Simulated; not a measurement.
Computed results, one entry a study. Some values are withheld and marked by numbers in brackets.

```json
{"subject": "Collinear magnetic orders of FeCO3 (Siderite)", "lattice_ang": [[2.3444, 1.3535, 5.1243], [-2.3444, 1.3535, 5.1243], [0.0, -2.707, 5.1243]], "atoms": [["Fe", 0.0, 0.0, 0.0], ["Fe", 0.5, 0.5, 0.5], ["C", 0.25, 0.25, 0.25], ["C", 0.75, 0.75, 0.75], ["O", 0.5243, 0.9757, 0.25], ["O", 0.25, 0.5243, 0.9757], ["O", 0.9757, 0.25, 0.5243], ["O", 0.4757, 0.0243, 0.75], ["O", 0.75, 0.4757, 0.0243], ["O", 0.0243, 0.75, 0.4757]], "method": "PBE with U = 4.5 eV on Fe d; plane-wave spin-polarised DFT, collinear, PAW, self-consistent single point; PAW set soft_1 (and 1 further level or step)", "program": "unnamed code", "settings_of_one_run": "cutoff 420 eV, 6×6×6 k-mesh, Fermi-Dirac occupations, smearing width 0.05 eV, start orbitals atoms, PAW set soft 1", "cost": "4 runs, 88 min in all on 4 threads of Arm Neoverse V2, shared host (the runs of this entry)", "notes": "In doubt: warnings of the run leave room for a lower electronic state (in some of the runs), so energies may not be the lowest and differences between runs may mislead. The program’s warnings: symmetry narrowed by occupation matrices. Functional: PBE with U = 4.5 eV on Fe d. The cell is a database entry; whether it is the phase that this substance takes at low temperature was not checked, so the results belong to this structure alone.", "results": {"lowest_state_found": "antiferromagnetic (initial antiferro +−)", "largest_site_moment_in_that_state": "[1]", "net_moment_a_cell_in_that_state": "0 μB", "next_state": "ferromagnetic, 8.34 meV a magnetic atom higher"}}
```

Q: Give the missing entries.

[1] largest site moment in that state (FeCO3 (Siderite)): 3.48 μB. Of the runs that finished, the antiferromagnetic state from the start «antiferro +−» lies lowest, with moments up to 3.48 μB, 8.3 meV a magnetic atom below the next, a ferromagnetic state.

[Logs and program files are shortened in this print: banners, set-up blocks, solver, clock and traceback lines can be left out without a mark of their own.]

[Logs are printed without paths, hosts, clocks, repeated set-up lines and the standing remarks that a program may print on its own settings, such as how far it seeks lower states.]

[Hosts, paths, dates, database ids (printed as entryN), source tags and the programs' standing remarks are cut or masked in the printed files.]

[Where a cell is said to come from a database of computed structures, the database is the Materials Project.]
